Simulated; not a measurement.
# ZrPbO3, mode at q = (-0.5, -0.5, -0.5) of 182.4i cm⁻¹, pattern of space group no. 167: energy from the parent against largest atomic shift, fitted and tested on a withheld row

System: ZrPbO3, mode at q = (-0.5, -0.5, -0.5) of 182.4i cm⁻¹, pattern of space group no. 167, 2 Zr, 2 Pb and 6 O in the cell. Cell as run: a = 5.857, b = 5.857, c = 5.857 Å, angles 90.0, 60.0, 60.0°, 10 atoms. From the study “What ZrPbO3 (Pm-3m) distorts into”.

Method: DFT PBEsol, scalar-relativistic, plane waves, PAW; PAW set soft_1. Settings shared by all rows: cutoff 420 eV. Each path keeps the symmetry of its pattern, so a lower phase may lie along a pattern not tried. The q mesh stands for a supercell only 8.3 Å across, so branches between the solved wavevectors are rough. Spin-orbit coupling is left out, which can matter for the heavy elements here.

Results; the value marked ? is withheld:

| largest atomic shift (Å) | energy from the parent (meV/atom) |
| --- | --- |
| 0 | 0.00 |
| 0.04 | -0.93 |
| 0.08 | -3.66 |
| 0.14 | -10.62 |
| 0.22 | -23.15 |
| 0.32 | -37.44 |
| 0.45 | ? |
| 0.6 | 38.07 |

Fit the rows given and predict the energy from the parent at largest atomic shift = 0.45 Å.

**Law.** Measured from the parent, where it is zero, the energy is expanded in even powers of the amplitude, as for a mode whose two signs are alike. In symbols, E = c2 u² + c4 u⁴ + c6 u⁶, with energy from the parent in meV/atom.

**Fit.** Least squares on 6 rows gives c2 = -584.126, c4 = 2220.69 and c6 = -845.454.

| largest atomic shift (Å) | computed | fit | computed − fit |
| --- | --- | --- | --- |
| 0.04 | -0.93 | -0.929 | -0.001 |
| 0.08 | -3.66 | -3.648 | -0.012 |
| 0.14 | -10.62 | -10.602 | -0.018 |
| 0.22 | -23.15 | -23.165 | 0.015 |
| 0.32 | -37.44 | -37.437 | -0.003 |
| 0.6 | 38.07 | 38.071 | -0.001 |

The quadratic term is negative, so the parent is unstable along this mode; the fit's minimum lies at u = 0.378 Å, 40.6 meV/atom down.

**Prediction.** At largest atomic shift = 0.45 Å the law predicts -34.244 meV/atom. The computed value is -34.91 meV/atom, 0.666 below the prediction (1.9 % of it). The row lies between fitted rows, so this is an interpolation. The miss is 61 times the rms residual of the fit, 0.011.

Wall times in the study that this comes from, which may hold more runs than are used here (PBEsol, ZrPbO3, cutoff 420 eV), all on 4 threads of Intel Xeon Platinum 8259CL at 2.50GHz (Skylake/Cascade Lake), shared host:

| run | atoms | k-mesh | q-mesh | runs | wall time |
| --- | --- | --- | --- | --- | --- |
| SCF | 5 | 4×4×4 | – | 1 | 4.8 s |
| cell relaxation | 5 | 6×6×6 | – | 1 | 6.8 s |
| cell relaxation | 5 | 8×8×8 | – | 1 | 3.2 s |
| DFPT phonons and Raman tensors | 5 | 8×8×8 | – | 1 | 2.4 min |
| cell relaxation | 5 | 12×12×12 | – | 1 | 6.8 s |
| DFPT phonons and Raman tensors | 5 | 12×12×12 | – | 1 | 4.7 min |
| DFPT phonons | 5 | 12×12×12 | 2×2×2 | 3 | 5.5 to 6.9 min each |
| SCF | 5 | 12×12×12 | – | 2 | 2.4 to 2.5 s each |
| SCF | 10 | 8×8×8 | – | 16 | 3.4 to 19 s each |
| cell relaxation | 10 | 8×8×8 | – | 2 | 24 s to 5.2 min each |

[Hosts, paths, dates, database ids (printed as entryN), source tags and the programs' standing remarks are cut or masked in the printed files.]
